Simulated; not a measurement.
**The (100) face of WSi2 (18-atom slab): surface electronic structure**

How far below the vacuum do the levels of the (100) face of WSi2 (18-atom slab) lie, and where along the normal do they sit? Spin–orbit coupling is left out of the bands unless a step names it.

Calculated with an electronic-structure code; DFT, PBE, plane-wave PAW, scalar-relativistic; PAW set soft_1.

This is a report of a sequence of runs, with most program output left out.

### 1. The structure

The structure is tetragonal, space group I4/mmm (No. 139). Conventional cell: a = 3.214 Å, b = 3.214 Å, c = 7.830 Å, α = 90.00°, β = 90.00°, γ = 90.00°. Nearest to W lie 10 Si at 2.62 Å. Nearest to Si lie 5 Si at 2.59 to 2.63 Å and 5 W at 2.62 Å. Farther neighbours are not listed.

### 2. The crystal that the slab is cut from

The crystal itself, as given and without relaxation, is the reference for what the surface changes.

input.yaml reads:

```yaml
crystal:
  lattice:
    - [-1.6069, 1.6069, 3.91495]
    - [1.6069, -1.6069, 3.91495]
    - [1.6069, 1.6069, -3.91495]
  atoms:
    - { symbol: W, position: [0.0, 0.0, 0.0] }
    - { symbol: Si, position: [0.6653, 0.6653, 0.0] }
    - { symbol: Si, position: [0.3347, 0.3347, 0.0] }
kpoints:
  mp_grid: { grid: [10, 10, 10] }
scf:
  occupations: { method: fermi_dirac, width: 0.05 }
  n_extra_bands: 4
hamiltonian:
  xc: pbe
  pseudopotentials: { kind: paw, paw: { folder: soft_1 } }
output:
  forces: true
  stress: true
```

The run is started by

```console
$ dft run input.yaml --threads 4 --pin off --max-ram 14336MiB --backend cpu --events-out ev --progress --plain --runs-dir out
```

Run time: 2.8 s. Hardware: 4 threads of Intel Xeon at 2.50GHz (Skylake/Cascade Lake), shared host; peak memory 0.39 GiB.

Numbers from this step:

```yaml
free_energy: -11658.5488 eV
energy_at_zero_smearing: -11658.5472 eV
smearing_term_ts: 0.003328 eV
fermi_energy: 16.66 eV
symmetry_operations: 16
pressure: 3.359 GPa
```

At this lattice the functional leaves a pressure of 3.4 GPa, which widens the bands against the functional's own equilibrium.

The run ends at a pressure of 3.36 GPa, with forces up to 0.044 eV/Å.

### 3. Relaxing the atoms

System of this step: Si2W. The cell holds 18 atoms: 12 Si and 6 W. Its edges and angles: a = 3.214 Å, b = 7.830 Å, c = 24.035 Å, α = 90.0°, β = 90.0°, γ = 90.0°. It derives from Si2W. How the cell was made: stoichiometric; both faces alike. Regions: L1, 3 atoms (2 Si and 1 W); L2, 3 atoms (2 Si and 1 W); L3, 3 atoms (1 W and 2 Si); mid, 3 atoms (2 Si and 1 W); rest, 6 atoms (2 W and 4 Si). Vacuum lies along c.

Levels and vacuum steps follow bond lengths, so the atoms are relaxed first. 6 atoms are held to stand for the bulk.

input.yaml reads:

```yaml
crystal:
  lattice:
    - [3.2138, 0.0, 0.0]
    - [0.0, 7.8299, 0.0]
    - [0.0, 0.0, 24.0345]
  atoms:
    - { symbol: Si, position: [1.0, 0.6653, 0.667145146] }
    - { symbol: Si, position: [1.0, 0.3347, 0.667145146] }
    - { symbol: W, position: [1.0, 1.0, 0.667145146] }
    - { symbol: Si, position: [0.5, 0.8347, 0.600287087] }
    - { symbol: Si, position: [0.5, 0.1653, 0.600287087] }
    - { symbol: W, position: [0.5, 0.5, 0.600287087] }
    - { symbol: Si, position: [1.0, 0.6653, 0.533429029] }
    - { symbol: Si, position: [1.0, 0.3347, 0.533429029] }
    - { symbol: W, position: [1.0, 1.0, 0.533429029] }
    - { symbol: Si, position: [0.5, 0.8347, 0.466570971] }
    - { symbol: Si, position: [0.5, 0.1653, 0.466570971] }
    - { symbol: W, position: [0.5, 0.5, 0.466570971] }
    - { symbol: W, position: [1.0, 1.0, 0.399712913] }
    - { symbol: Si, position: [1.0, 0.6653, 0.399712913] }
    - { symbol: Si, position: [1.0, 0.3347, 0.399712913] }
    - { symbol: Si, position: [0.5, 0.8347, 0.332854854] }
    - { symbol: Si, position: [0.5, 0.1653, 0.332854854] }
    - { symbol: W, position: [0.5, 0.5, 0.332854854] }
kpoints:
  mp_grid: { grid: [10, 4, 1] }
scf:
  occupations: { method: fermi_dirac, width: 0.05 }
  n_extra_bands: 14
hamiltonian:
  xc: pbe
  pseudopotentials: { kind: paw, paw: { folder: soft_1 } }
output:
  forces: true
  write_potential: true
  volumetric_format: []
relax:
  f_tol: 0.03
  max_steps: 45
  constraints: [{ sites: [6, 7, 8, 9, 10, 11] }]
```

Run time: 2.3 min. Hardware: 4 threads; peak memory 1.7 GiB; 8.6 min of CPU time.

Step by step:

```
step  energy less that of the first step (eV)  largest force component (eV/Å)
   1                                   0.0000                          1.6582
   2                                  -0.2975                          1.0477
   3                                  -0.3966                          0.1625
   4                                  -0.4024                          0.0575
   5                                  -0.4039                          0.0142
```

The run keeps the 8 symmetry operations that it works with, so distortions that break them were not tested.

The atoms that moved most (Å):

```
atom     dx      dy      dz  length
  W3  0.000   0.000  -0.116   0.116
 W18  0.000   0.000   0.116   0.116
 Si2  0.000  -0.062   0.010   0.063
Si17  0.000   0.062  -0.010   0.063
Si16  0.000  -0.062  -0.010   0.063
 Si1  0.000   0.062   0.010   0.063
Si15  0.000  -0.030  -0.053   0.061
Si14  0.000   0.030  -0.053   0.061
```

Final coordinates:

```cif
data_structure
_symmetry_space_group_name_H-M 'P 1'
_symmetry_Int_Tables_number 1
_cell_length_a 3.2138
_cell_length_b 7.8299
_cell_length_c 24.0345
_cell_angle_alpha 90.000
_cell_angle_beta 90.000
_cell_angle_gamma 90.000
_cell_volume 604.80
loop_
_atom_site_label
_atom_site_type_symbol
_atom_site_fract_x
_atom_site_fract_y
_atom_site_fract_z
_atom_site_occupancy
Si1 Si 0.00000 0.67327 0.66758 1
Si2 Si 0.00000 0.32673 0.66758 1
W3 W 0.00000 0.00000 0.66230 1
Si4 Si 0.50000 0.83087 0.60248 1
Si5 Si 0.50000 0.16913 0.60248 1
W6 W 0.50000 0.50000 0.59987 1
Si7 Si 0.00000 0.66530 0.53343 1
Si8 Si 0.00000 0.33470 0.53343 1
W9 W 0.00000 0.00000 0.53343 1
Si10 Si 0.50000 0.83470 0.46657 1
Si11 Si 0.50000 0.16530 0.46657 1
W12 W 0.50000 0.50000 0.46657 1
W13 W 0.00000 0.00000 0.40013 1
Si14 Si 0.00000 0.66913 0.39752 1
Si15 Si 0.00000 0.33087 0.39752 1
Si16 Si 0.50000 0.82673 0.33242 1
Si17 Si 0.50000 0.17327 0.33242 1
W18 W 0.50000 0.50000 0.33770 1
```

This step gave:

```
free energy               : -69942.9538 eV
energy at zero smearing   : -69942.9115 eV
smearing term TS          : 0.08469 eV
Fermi energy              : 3.631 eV
symmetry operations       : 8
work function, upper face : 4.913 eV
work function, lower face : 4.913 eV
```

The relaxation ends 22 meV an atom lower, with a largest force component of 0.014 eV/Å on the free atoms.

### 4. Layer-resolved bands, DOS and potential

This is the main run. States are solved along the surface zone's path and weighed by where they lie along the normal, since photoemission sees the top layers.

input.yaml reads:

```yaml
crystal:
  lattice:
    - [3.2138, 0.0, 0.0]
    - [0.0, 7.8299, 0.0]
    - [0.0, 0.0, 24.0345]
  atoms:
    - { symbol: Si, position: [1.0, 0.6732707131, 0.6675786512] }
    - { symbol: Si, position: [1.0, 0.3267292869, 0.6675786512] }
    - { symbol: W, position: [1.0, 1.0, 0.6622990015] }
    - { symbol: Si, position: [0.5, 0.8308731317, 0.6024774743] }
    - { symbol: Si, position: [0.5, 0.1691268683, 0.6024774743] }
    - { symbol: W, position: [0.5, 0.5, 0.5998662216] }
    - { symbol: Si, position: [1.0, 0.6653, 0.533429029] }
    - { symbol: Si, position: [1.0, 0.3347, 0.533429029] }
    - { symbol: W, position: [1.0, 1.0, 0.533429029] }
    - { symbol: Si, position: [0.5, 0.8347, 0.466570971] }
    - { symbol: Si, position: [0.5, 0.1653, 0.466570971] }
    - { symbol: W, position: [0.5, 0.5, 0.466570971] }
    - { symbol: W, position: [1.0, 1.0, 0.4001337784] }
    - { symbol: Si, position: [1.0, 0.6691268683, 0.3975225257] }
    - { symbol: Si, position: [1.0, 0.3308731317, 0.3975225257] }
    - { symbol: Si, position: [0.5, 0.8267292869, 0.3324213488] }
    - { symbol: Si, position: [0.5, 0.1732707131, 0.3324213488] }
    - { symbol: W, position: [0.5, 0.5, 0.3377009985] }
kpoints:
  mp_grid: { grid: [12, 6, 1] }
scf:
  occupations: { method: fermi_dirac, width: 0.05 }
  n_extra_bands: 16
hamiltonian:
  xc: pbe
  pseudopotentials: { kind: paw, paw: { folder: soft_1 } }
output:
  forces: true
  write_potential: true
  volumetric_format: []
  dos:
    projected:
      site_lists:
        layer_1: [1, 0, 2]
        layer_2: [4, 3, 5]
        layer_3: [8, 7, 6]
        middle: [9, 10, 11]
        other_layers: [12, 13, 14, 15, 16, 17]
    de: 0.05
    e_range: [-30, 12]
    method: { smearing: { sigma: 0.15, scheme: gaussian } }
  eigenstates:
    kpoints:
      - [0.5, 0.0, 0.0]
      - [0.45833333, 0.0, 0.0]
      - [0.41666667, 0.0, 0.0]
      - [0.375, 0.0, 0.0]
      - [0.33333333, 0.0, 0.0]
      - [0.29166667, 0.0, 0.0]
      # [... 28 more points ...]
      - [0.5, 0.16666667, 0.0]
      - [0.5, 0.08333333, 0.0]
    e_range: [-8.0, 4.0]
    unfold:
      supercell_matrix: [[1, 0, 0], [0, 1, 0], [0, 0, 1]]
      layers:
        axis: 3
        edges: [0.165993, 0.433352, 0.433452, 0.567852, 0.567952, 0.834005]
```

Elapsed: 2 min, on 4 threads; peak memory 2.4 GiB; 7.6 min of CPU time.

This step gave:

| Item | Value |
| --- | --- |
| free energy | -69942.9605 eV |
| energy at zero smearing | -69942.9202 eV |
| smearing term TS | 0.08051 eV |
| Fermi energy | 3.638 eV |
| zero of energy | Fermi level |
| share of occupied states in no projected shell | 0.018 of the occupied states in the window |
| DOS at the Fermi level | 9.462 states/eV/cell |
| work function, upper face | 4.908 eV |
| work function, lower face | 4.908 eV |

A(k,E), total over k along the path and E. Zero: Fermi level.

Values in eV⁻¹, 12 rows by 16 columns, each cell a mean:
```
 6.3  6.4  6.3  4.0  2.4  3.3  4.0  4.8  5.6  5.3  4.5  6.7  5.5  4.4  6.9  7.4
 4.1  4.8  3.6  4.0  4.3  4.0  2.8  1.7  1.7  4.3  5.6  2.6  2.5  2.4  4.0  4.0
 0.3  0.6  2.2  2.5  3.3  4.4  5.9  5.9  5.6  2.2  2.8  3.7  4.2  4.1  1.2  0.3
 3.2  4.5  4.6  5.5  6.7  5.9  4.8  4.3  3.7  3.2  2.5  3.7  4.4  5.0  4.3  3.3
 5.2  4.8  5.7  6.0  6.7  6.5  5.5  5.1  5.4  6.3  5.7  4.0  2.9  2.7  4.2  5.2
 6.5  7.2  8.7  6.9  6.5  8.9 10.1 12.0 11.2 11.0 11.0 10.3 11.2 10.0  8.1  6.4
 8.5  6.3  4.7  6.3  6.4  4.3  4.4  4.5  4.3  5.3  5.5  5.3  3.3  4.1  6.4  8.5
 3.3  3.5  3.0  3.3  3.2  3.2  3.2  2.6  3.4  4.5  4.1  5.2  4.0  2.8  3.5  2.8
 2.7  4.1  4.3  4.5  2.1  1.8  2.3  2.4  3.2  4.3  5.6  3.2  5.4  6.7  3.0  2.4
 4.0  4.2  4.8  3.1  3.0  2.7  1.5  2.1  1.0  0.3  0.9  3.6  3.6  2.9  4.8  4.1
 3.6  2.2  2.5  1.4  1.8  2.3  2.6  0.6  0.1  0.2  0.4  0.5  1.1  2.1  3.1  4.3
 1.8  2.1  0.1  0.7  1.1  1.1  1.2  2.2  2.4  3.9  4.9  5.3  2.4  0.4  0.3  1.6
```
Columns: k along the path (Å⁻¹) from 0 to 2.76 (not evenly spaced); rows upwards: E (eV) from -7.7 to 3.07.

A(k,E), top over k along the path and E. Zero: Fermi level.

Values in eV⁻¹, 12 rows by 16 columns, each cell a mean:
```
2.16 2.15 2.07 1.18 0.66 0.90 1.09 1.31 1.47 1.48 1.38 2.16 1.75 1.39 2.21 2.44
1.61 1.75 1.34 1.60 1.75 1.59 1.03 0.55 0.62 1.62 2.01 0.95 0.91 0.88 1.46 1.58
0.11 0.25 0.89 0.97 1.30 1.74 2.30 2.33 2.18 0.92 1.11 1.37 1.56 1.55 0.50 0.12
1.33 1.86 1.82 2.04 2.36 2.03 1.69 1.50 1.26 1.13 0.99 1.62 2.00 2.17 1.84 1.39
2.11 1.97 2.23 2.22 2.52 2.51 2.19 2.16 2.29 2.52 2.36 1.57 0.98 0.93 1.54 2.09
2.28 2.23 2.69 2.30 1.98 2.71 3.17 3.75 3.45 3.55 3.70 3.50 3.60 3.10 2.64 2.28
2.44 1.97 1.44 1.85 2.05 1.35 1.38 1.52 1.53 1.90 1.66 1.59 1.13 1.42 2.08 2.45
1.01 1.08 0.97 1.22 0.97 1.05 1.05 0.84 1.04 1.30 1.38 1.68 1.43 1.01 1.11 0.89
0.93 1.50 1.71 1.56 0.81 0.70 0.82 0.76 1.04 1.32 1.73 1.16 1.77 2.19 1.03 0.81
1.39 1.33 1.37 0.90 1.01 1.01 0.53 0.66 0.29 0.10 0.22 1.01 0.95 0.71 1.52 1.50
1.05 0.71 0.67 0.42 0.50 0.61 0.82 0.22 0.05 0.07 0.14 0.19 0.38 0.67 0.91 1.19
0.64 0.55 0.04 0.23 0.34 0.36 0.36 0.81 1.01 1.52 1.75 1.80 0.90 0.13 0.13 0.63
```
Columns: k along the path (Å⁻¹) from 0 to 2.76 (not evenly spaced); rows upwards: E (eV) from -7.7 to 3.07.

A(k,E), middle over k along the path and E. Zero: Fermi level.

Values in eV⁻¹, 12 rows by 16 columns, each cell a mean:
```
2.0 2.1 2.2 1.6 1.0 1.5 1.8 2.2 2.6 2.3 1.7 2.4 2.0 1.6 2.4 2.5
0.9 1.3 0.9 0.7 0.8 0.8 0.8 0.6 0.5 1.1 1.6 0.7 0.6 0.6 1.1 0.8
0.0 0.1 0.4 0.5 0.7 0.9 1.3 1.3 1.2 0.4 0.6 0.9 1.1 1.0 0.2 0.1
0.5 0.7 1.0 1.4 1.9 1.8 1.4 1.3 1.2 0.9 0.5 0.5 0.4 0.6 0.6 0.5
0.9 0.9 1.2 1.6 1.6 1.4 1.1 0.8 0.8 1.3 0.9 0.9 0.9 0.9 1.1 1.0
1.9 2.7 3.2 2.3 2.5 3.4 3.7 4.4 4.2 3.9 3.6 3.3 4.0 3.7 2.8 1.8
3.5 2.4 1.8 2.6 2.3 1.6 1.7 1.4 1.3 1.5 2.2 2.1 1.0 1.2 2.2 3.6
1.2 1.3 1.1 0.8 1.2 1.1 1.1 0.9 1.3 1.8 1.3 1.9 1.2 0.7 1.3 1.1
0.8 1.1 0.9 1.4 0.5 0.4 0.7 0.8 1.2 1.6 2.1 0.9 1.8 2.2 1.0 0.8
1.2 1.6 2.0 1.2 0.9 0.7 0.5 0.7 0.4 0.1 0.5 1.6 1.7 1.5 1.7 1.1
1.5 0.7 1.1 0.6 0.8 1.1 0.9 0.1 0.0 0.0 0.1 0.1 0.4 0.8 1.3 1.9
0.5 1.0 0.1 0.3 0.4 0.4 0.4 0.6 0.4 0.8 1.4 1.7 0.6 0.1 0.1 0.3
```
Columns: k along the path (Å⁻¹) from 0 to 2.76 (not evenly spaced); rows upwards: E (eV) from -7.7 to 3.07.

Peaks of A(k,E) at the labelled points: for each region the eleven nearest the zero at most, each over 6 % of that point's highest, and the highest may be left out; weight and spread sum the levels within three half widths or 0.3 eV, so near peaks share levels. Peaks of the spectral function, the first 40 of 132 rows:

```
point  weight on  E (eV)  A (1/eV)  weight near the peak  rms spread of levels (eV)
    X      total   -2.62     15.02                     6                      0.183
    X      total   -2.48      15.4                     6                      0.139
    X      total   -2.28     14.27                     4                      0.099
    X      total   -1.92     13.28                     2                          0
    X      total    -1.4      23.4                     4                      0.015
    X      total   -0.84     13.27                     2                          0
    X      total   -0.52     12.99                     2                          0
    X      total     0.2     12.78                     2                          0
    X      total    2.08        18                     4                      0.033
    X      total    2.12     17.94                     4                      0.033
    X      total    2.84     24.78                     6                      0.108
    X        top   -2.92     6.105                 1.281                      0.035
    X        top   -2.62     4.878                 1.701                      0.175
    X        top   -2.48     2.689                 1.591                      0.154
    X        top   -2.28     4.357                 0.903                      0.092
    X        top   -1.92     4.733                 0.716                          0
    X        top    -1.4     9.837                 1.665                      0.015
    X        top   -0.84     5.888                 0.895                          0
    X        top   -0.52     4.409                 0.672                          0
    X        top     0.2     5.994                 0.941                          0
    X        top    2.12     7.425                 1.589                      0.033
    X        top    2.86     8.549                 2.021                      0.105
    X     middle   -2.98     7.093                  1.42                      0.035
    X     middle   -2.62     5.188                 2.569                       0.17
    X     middle   -2.48     9.945                 2.788                       0.12
    X     middle   -2.28     5.486                 2.174                      0.094
    X     middle   -1.92     3.763                  0.56                          0
    X     middle   -1.38     4.192                 0.659                      0.009
    X     middle   -0.84     1.476                 0.207                          0
    X     middle   -0.52      4.12                 0.648                          0
    X     middle     0.2      0.79                 0.117                          0
    X     middle    2.06     4.261                 0.809                       0.03
    X     middle    2.84     7.915                 1.941                      0.114
    Γ      total   -1.42     8.735                     5                      0.185
    Γ      total   -1.18     9.942                     4                      0.174
    Γ      total   -1.14     9.919                     4                      0.174
    Γ      total   -0.92     7.567                     3                      0.111
    Γ      total   -0.54      18.1                     4                      0.051
    Γ      total    0.04     7.507                     2                      0.106
    Γ      total    0.34      15.9                     5                      0.137
```

The DOS has structure finer than the step of the table below, so its rows give means over 1 eV, whole bins alone (the curve runs from -15.1 to 2.83 eV). Peaks (eV: height): total -2.2: 21.3, -0.5: 12.5, 1.3: 8.83, 2.1: 10.7; W 5d -2.2: 12.3, -0.5: 7.63; Si 3p -4.8: 4.86, -2.1: 7.48, 1.2: 2.97, 2.1: 3.48; Si 3s -11.1: 1.41, -9.2: 2.42, -8.2: 3.31, 2.0: 1.17; W 6s -12.0: 0.530, -3.4: 0.671, -0.5: 0.521, 2.1: 0.522.

* holds the states left over by the projection beside any projected weight of its own. Table of DOS by E, zero at the Fermi level; means over each step; values in states/eV/cell:

```
E (eV)   total     W 5d   Si 3p   Si 3s    W 6s    W 6p*
   -14  2.8e-4        0  1.4e-5  1.5e-4  1.1e-4   7.2e-7
   -13   0.683  0.00462  0.0728   0.365   0.233  0.00369
   -12    1.71   0.0347   0.341   0.902   0.408   0.0224
   -11    2.50    0.121   0.664    1.32   0.341   0.0487
   -10    3.65    0.339    1.05    1.86   0.341   0.0670
    -9    4.33    0.732    1.21    2.10   0.219   0.0734
    -8    5.46     1.06    1.63    2.50   0.195   0.0802
    -7    3.85    0.926    1.34    1.39   0.152   0.0454
    -6    4.37     1.09    2.21   0.697   0.322   0.0573
    -5    7.17     1.84    4.00   0.788   0.412    0.127
    -4    6.32     2.20    2.74   0.868   0.353    0.156
    -3    10.4     4.94    3.78   0.971   0.441    0.304
    -2    17.9     9.81    6.50   0.841   0.189    0.546
    -1    10.8     5.67    4.07   0.484   0.176    0.370
     0    8.38     5.27    2.15   0.349   0.231    0.385
     1    6.24     3.23    1.96   0.542   0.243    0.277
     2    8.56     4.07    2.68   0.946   0.378    0.480
```

Sums over each group's atoms; a table of it gives point samples, which can step over narrow peaks. Table of DOS of the group by E, zero at the Fermi level; 7 of 20 lines; values in states/eV:

```
E (eV)  other layers: W 5d  other layers: Si 3p  layer 1: W 5d  layer 2: W 5d  layer 3: W 5d  middle: W 5d  layer 1: Si 3p
   -14                   0                    0              0              0              0             0               0
   -13             0.00143               0.0263         5.7e-4         8.7e-4         9.4e-4        9.4e-4          0.0124
   -12              0.0128               0.0938        0.00571        0.00712        0.00527       0.00527          0.0412
   -11              0.0286                0.172         0.0152         0.0134         0.0234        0.0234          0.0696
   -10              0.0819                0.288         0.0340         0.0480         0.0722        0.0722          0.0902
    -9               0.204                0.313         0.0643          0.139          0.180         0.180           0.115
    -8               0.386                0.612          0.153          0.234          0.190         0.190           0.173
    -7               0.288                0.390          0.106          0.182          0.142         0.142           0.128
    -6               0.308                0.520          0.112          0.196          0.217         0.217           0.130
    -5               0.601                 1.32          0.251          0.350          0.296         0.296           0.550
    -4               0.525                0.772          0.234          0.291          0.345         0.345           0.359
    -3                1.25                 1.16          0.566          0.688          0.950         0.950           0.565
    -2                3.47                 2.00           1.64           1.82           1.92          1.92           0.906
    -1                1.63                 1.30          0.890          0.735          0.512         0.512           0.869
     0                2.08                 1.04           1.42          0.655          0.710         0.710           0.757
     1                1.44                0.972           1.05          0.394          0.361         0.361           0.772
     2                1.53                 1.07          0.843          0.686          0.599         0.599           0.833
```

(Continued in part 2 of 3.)

[Logs are printed without paths, hosts, clocks, repeated set-up lines and the standing remarks that a program may print on its own settings, such as how far it seeks lower states.]

[Hosts, paths, dates, database ids (printed as entryN), source tags and the programs' standing remarks are cut or masked in the printed files.]

[Maps of the electrostatic potential energy from the program leave out the sawtooth potential of an applied field or a dipole correction, so their vacuum need not be flat; work functions include it.]
